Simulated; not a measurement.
# The substitutional impurity Ag_Al in AlN (F-43m) at charge 0, part 2 of 2

How does the lattice of AlN (F-43m) respond to Ag_Al at charge 0, and which states lie at the filling edge? The model is a cell of 54 host atoms with 1 Al taken out and 1 Ag put in.

Plane-wave PAW DFT, r2SCAN; relaxation and single points of a defect supercell.

So far: The starting structure; Relaxing the atoms, r2SCAN.

## Step 3: Single point

Level of this step: plane-wave PAW DFT, r2SCAN; single point of a neutral defect supercell on the structure relaxed with r2SCAN; PAW set soft_1.

The relaxed structure is kept and the sampling changed to a 2×2×2 shifted mesh. This run also reports how far each state near the gap is spread.

The sampling is now a 2×2×2 shifted mesh.

The input, q0.point/input.yaml:

```yaml
crystal:
  checkpoint: "../q0.relax.run"
  host: checkpoint
basis:
  ecutwfc: 500
  xc_grid: 2
hamiltonian:
  xc: r2scan
  pseudopotentials: { kind: paw, paw: { folder: soft_1 } }
kpoints:
  mp_grid: { grid: [2, 2, 2], shift: [0.5, 0.5, 0.5] }
scf:
  occupations: { method: fermi_dirac, width: 0.01 }
  max_iter: 80
output:
  forces: true
  eigenvalues: true
  charged_corrections:
    epsilon: 4.64
    static_epsilon: 8.51
    defect_position: [0.333333, 0.666667, 0.666667]
  eigenstates: { localisation: true }
  populations: true
  band_densities: [{ bands: [v1, v1] }, { bands: [c1, c1] }]
  write_density: true
  write_potential: true
  volumetric_format: npy
checkpoint:
  read: "../q0.relax.run"
  write: "../q0.point.run"
  compress: false
  write_wavefunctions: false
  write_every: 100000
```

The run is started by

```
> dft run input.yaml --threads 4 --pin off --max-ram 7536MiB --backend cpu --events-out ev --progress --plain --runs-dir out
```

Numbers of over 12 decimals in the logs are rounded to 6 here.

Output:

```text
[...]
crystal.checkpoint: the structure is that of <dir>, a `relax` run, at its step 9: its result, under r2scan at a charge of 0 e; 54 atoms read, 0 with a starting moment; crystal.structure_sha256 for this input is
[...]
Crystal: 54 atoms, lattice volume = 563.102 Å³
Basis set: ecut = 500 eV, 14331 PW (Γ), exchange–correlation on 144×144×144 points (8 copies of the dense FFT grid, shifted against one another)
Bands: 170, of which v1, the nominal top of the filled ones, is band 116 counted from 1 (115 counted from 0)
Symmetry: 1 space group operations
[...]
k-points: 4 of 8 (time reversal used)
[...]
SCF iter  12: F=-32122.955715 eV  HF=-32122.955715 eV  |F-HF|=2.48e-9  |Δ(HF+E_count)|=   2.11e-9  Δρ=1.24e-6  dr2=6.76e-9  dr2_τ=6.44e-10  ethr=4.31e-11  ⟨swp⟩=18.2  Hψ=5126  notcnv=0
SCF 1 converged in 12 iterations: F = -32122.955715 eV  dr2 = 6.76e-9
[...]
SCF converged after 12 iterations
Free energy (F): -32122.955715 eV
[...]
Internal energy: -32122.949950 eV  (E = F + TS)
E sigma→0 (E₀):  -32122.952833 eV
Entropy (-TS):   -0.005766 eV (-0.107 meV/atom)
Fermi energy:    8.020698 eV
[...]
--- Forces (eV/Å), atoms counted from 1 ---
  atom   1  Al    -0.01107768     0.03525223     0.03430583
  atom   2  N     -0.03938256    -0.00795975    -0.01559589
  [... 15 atoms left out ...]
  atom  18  N      0.30090992     0.13420533     0.13496591
  [... 10 atoms left out ...]
  atom  29  Al     0.01386417    -0.03644168     0.01064005
  atom  30  N     -0.16449683    -0.10029823     0.13626896
  atom  31  Al     0.09721345    -0.04622920     0.03719763
  [... 1 atom left out ...]
  atom  33  Al     0.01496634     0.00663465    -0.03603957
  atom  34  N     -0.17001575     0.14019217    -0.10270295
  atom  35  Ag    -0.21529189    -0.03792446    -0.03543749
  atom  36  N      0.19555844    -0.12147465    -0.11834062
  [... 10 atoms left out ...]
  atom  47  Al    -0.09144409     0.10697073    -0.03778351
  [... 3 atoms left out ...]
  atom  51  Al    -0.08820980    -0.03423441     0.10934824
  [... 3 atoms left out ...]
  max |Σ_I F_I| component: 1.22e-2 eV/Å
--- Band table (eV) ---
[...]
[... further k-points left out ...]
--- Löwdin populations: 54 sites ---
  site symbol       q [e]
     0     Al      1.8871
     1      N      6.0457
  [... 15 atoms left out ...]
    17      N      5.9662
  [... 10 atoms left out ...]
    28     Al      1.9000
    29      N      5.9770
    30     Al      1.9119
  [... 1 atom left out ...]
    32     Al      1.9001
    33      N      5.9772
    34     Ag     17.9237
    35      N      6.0193
  [... 10 atoms left out ...]
    46     Al      1.9057
  [... 3 atoms left out ...]
    50     Al      1.9057
  [... 3 atoms left out ...]
  spilling = 0.007763 (of n_electrons = 232.000000)
--- Band densities, each state counted as filled ---
  window                                       electrons  max residual (eV)  cut levels
  bands: [v1, v1]                               2.000000             2.0e-9           0
  bands: [c1, c1]                               2.000000             6.1e-5           0
```

Wall time 58 s (4 threads of Arm Neoverse V1, shared host); peak memory 2.6 GiB; 3.6 min of CPU time.

The column dr2 measures how far the density is from self-consistency, as an energy; F and HF (Harris–Foulkes) agree once it is small.

Under r2SCAN at a 2×2×2 shifted mesh the largest force component on this structure is 0.31 eV/Å, so it isn't at rest in these settings.

States next to the filling edge at the first k-point, on the run's own zero (eigenstates.tsv). The participation number counts the atoms that a state is spread over, of 54; bands count from 0.

| spin | band | energy (eV) | occupation | participation | largest share on | share |
| --- | --- | --- | --- | --- | --- | --- |
| both | 110 | 6.714 | 2.00 | 26.8 | N36 | 0.09 |
| both | 111 | 6.755 | 2.00 | 24.7 | N36 | 0.11 |
| both | 112 | 6.852 | 2.00 | 27.7 | N38 | 0.06 |
| both | 113 | 6.853 | 2.00 | 27.1 | N2 | 0.06 |
| both | 114 | 7.848 | 2.00 | 5.7 | N36 | 0.30 |
| both | 115 | 8.031 | 0.52 | 6.1 | N30 | 0.23 |
| both | 116 | 8.206 | 0.00 | 6.9 | N18 | 0.23 |
| both | 117 | 12.132 | 0.00 | 49.6 | Ag35 | 0.03 |
| both | 118 | 12.252 | 0.00 | 48.0 | Al17 | 0.03 |
| both | 119 | 12.290 | 0.00 | 48.8 | Al27 | 0.03 |
| both | 120 | 12.302 | 0.00 | 47.1 | Al9 | 0.04 |

Valence electrons by atom (Löwdin), nearest atoms first, with the excess over far atoms of the same element, which can also hold differences between inequivalent host sites (the log counts sites from 0):

| atom | distance from the centre (Å) | electrons | excess |
| --- | --- | --- | --- |
| Ag35 | 0.11 | 17.924 | - |
| N30 | 2.10 | 5.977 | -0.068 |
| N34 | 2.10 | 5.977 | -0.067 |
| N18 | 2.16 | 5.966 | -0.079 |
| N36 | 2.16 | 6.019 | -0.025 |
| Al47 | 3.09 | 1.906 | 0.021 |
| Al51 | 3.09 | 1.906 | 0.021 |
| Al29 | 3.10 | 1.900 | 0.015 |

Valence density in the ac plane at fractional y = 0.667, through the centre, with atoms of Al and Ag within 0.45 Å of it. It is the smooth field of the valence electrons, not physical close to the nuclei.

Values in e/Å³, 13 rows by 16 columns, each cell a mean:
```
 0  0  0  0  0  0  0  0  0  0  0  0  0  0  0  0
 1  0  0  0  0  0  0  0  0  0  0  0  0  0  0  0
 1  1  0  0  1  1  1  1  1  0  0  1  1  1  0  0
 0  1  1  1  8 10  2  1  1  0  0  0  1  1  0  0
 0  0  0  0  4 13  6  1  0  0  0  0  0  0  0  0
 0  0  0  0  0  1  1  0  0  0  0  0  0  0  0  0
 1  1  1  0  0  0  0  0  0  0  0  1  1  0  0  0
 0  1  1  0  0  0  1  1  1  0  0  0  1  1  0  0
 0  0  0  0  0  0  0  0  0  0  0  0  0  0  0  0
 0  0  0  0  0  0  0  0  0  0  0  0  0  0  0  0
 0  1  0  0  0  0  1  1  0  0  0  1  1  0  0  0
 0  1  1  0  0  0  1  1  1  0  0  1  1  1  0  0
 0  0  1  0  0  0  0  1  1  0  0  0  1  1  0  0
```
Columns run along a (9.3 Å), rows up along c (9.3 Å). Atoms in or near the plane, at fractional coordinates: Al at (0.00, 0.00), Al at (0.00, 0.33), Al at (0.00, 0.66), Al at (0.34, 0.00), Al at (0.33, 0.33), Ag at (0.32, 0.68), Al at (0.67, 0.00), Al at (0.67, 0.33), Al at (0.68, 0.66).

Electrostatic potential energy in the ac plane at fractional y = 0.667, through the centre, with atoms of Al and Ag within 0.45 Å of it. With pseudopotentials it is smooth inside the atoms' cores, unlike the true potential.

Values in eV, 13 rows by 16 columns, each cell a mean:
```
 4 -5  6  9  0  3 -1  1  9  3  1  3 -3  8  6 -1
 3  2  8  9  9  5  2  5 10 10  6  2  4  9 10  8
 5  0  8  3 -2  2  7  1  6  5  4  5 -3  6  6  5
 0  2  8 -2 -9 -7 -4  6  6 -3  2 -1  1  4 -3  1
11 -3  8  7 -7 -5 -9  2 10  1  5  9 -3  8  1  3
-2 -2  7 10  8  0 -3  5 10  9  2 -2 -1  7  9  3
 7  1  7  8  7  9  9  9  9  7  7  6  1  8  8  7
-1  0  0  2 -4 -2  3  4  6 -4 -2  0 -1  3 -1 -3
12 -2  7  5  0 14  0  5  8 -2 11  6  0  8  1  5
 0 -5  5  9  3 -1 -4  2  9  7 -1 -2 -3  8  8  0
 7  3  8  9  9  8  4  6 10  9  9  6  5  9  9  8
 2 -2 -1  5 -2  0  1 -3  6 -1 -1  3 -3  4  1 -2
 5 -1  6  4 -1 10 -1  5  6 -3  9  1  3  7 -2  7
```
Columns run along a (9.3 Å; values clipped at the 3rd and 97th percentile), rows up along c (9.3 Å). Atoms in or near the plane, at fractional coordinates: Al at (0.00, 0.00), Al at (0.00, 0.33), Al at (0.00, 0.66), Al at (0.34, 0.00), Al at (0.33, 0.33), Ag at (0.32, 0.68), Al at (0.67, 0.00), Al at (0.67, 0.33), Al at (0.68, 0.66).

From the caveats of place-levels on the r2SCAN run of this state at a 2×2×2 shifted mesh, each cut to its opening words:

- charge 0: its alignment with the host at atomic sites is doubtful: the mean over the far sites moves by +0.0741 eV from their farther parts to their nearer, more than [...]

## Step 4: Results

| Item | Value |
| --- | --- |
| charge | 0 |
| total moment | none, the run has no spin polarisation |
| energy over the lowest state of this charge, uncorrected | 0.29 eV |
| energy gained in the first finished relaxation of this state as set up | 3.72 eV, from the randomly displaced start |
| largest displacement from the ideal sites | 0.28 Å |
| neighbours of Ag35 | N 2.09, N 2.10, N 2.17, N 2.17, Al 3.03, Al 3.03, Al 3.03, Al 3.03 Å |
| move of Ag35 off its site | 0.12 Å |
| states at the filling edge | filled in part |

What this shows: At charge 0 the cell relaxes by 3.72 eV from its start (a figure that depends in part on that start) in its first finished relaxation; after the last one (r2SCAN) atoms stand up to 0.28 Å from the ideal sites. place-levels (r2SCAN) holds charge 0 at 2 μB (lowest) and 0 μB (0.29 eV over the lowest), and puts (+1/0) at 0.69 eV and (0/−1) at 1.62 eV above the valence top, with a gap of 3.92 eV. Another run of this charge, with another spin or start, lies 0.29 eV lower under r2SCAN at a 2×2×2 shifted mesh, so this is not the ground state. The energy fell by 3.723 eV from the randomly displaced start; against the sites as typed, N18 ends farthest off, by 0.28 Å, once the mean shift is taken out. Under r2SCAN at a 2×2×2 shifted mesh, some levels at the filling edge are filled in part, under a smearing of 0.01 eV. Keep in mind: r2SCAN makes the gap too small and tends to spread out bound carriers; spin–orbit coupling, which can matter with heavy atoms, is left out; force components of up to 0.31 eV/Å remain in a run at the final settings.

[Logs are printed without paths, hosts, clocks, repeated set-up lines and the standing remarks that a program may print on its own settings, such as how far it seeks lower states.]

[Hosts, paths, dates, database ids (printed as entryN), source tags and the programs' standing remarks are cut or masked in the printed files.]

[A defect's name tells the site on which it was built; relaxed atoms can leave that site.]

[For some hosts the program warned that the k-mesh of the response run may be too coarse for force constants and the static dielectric constant; such warnings are not shown here.]
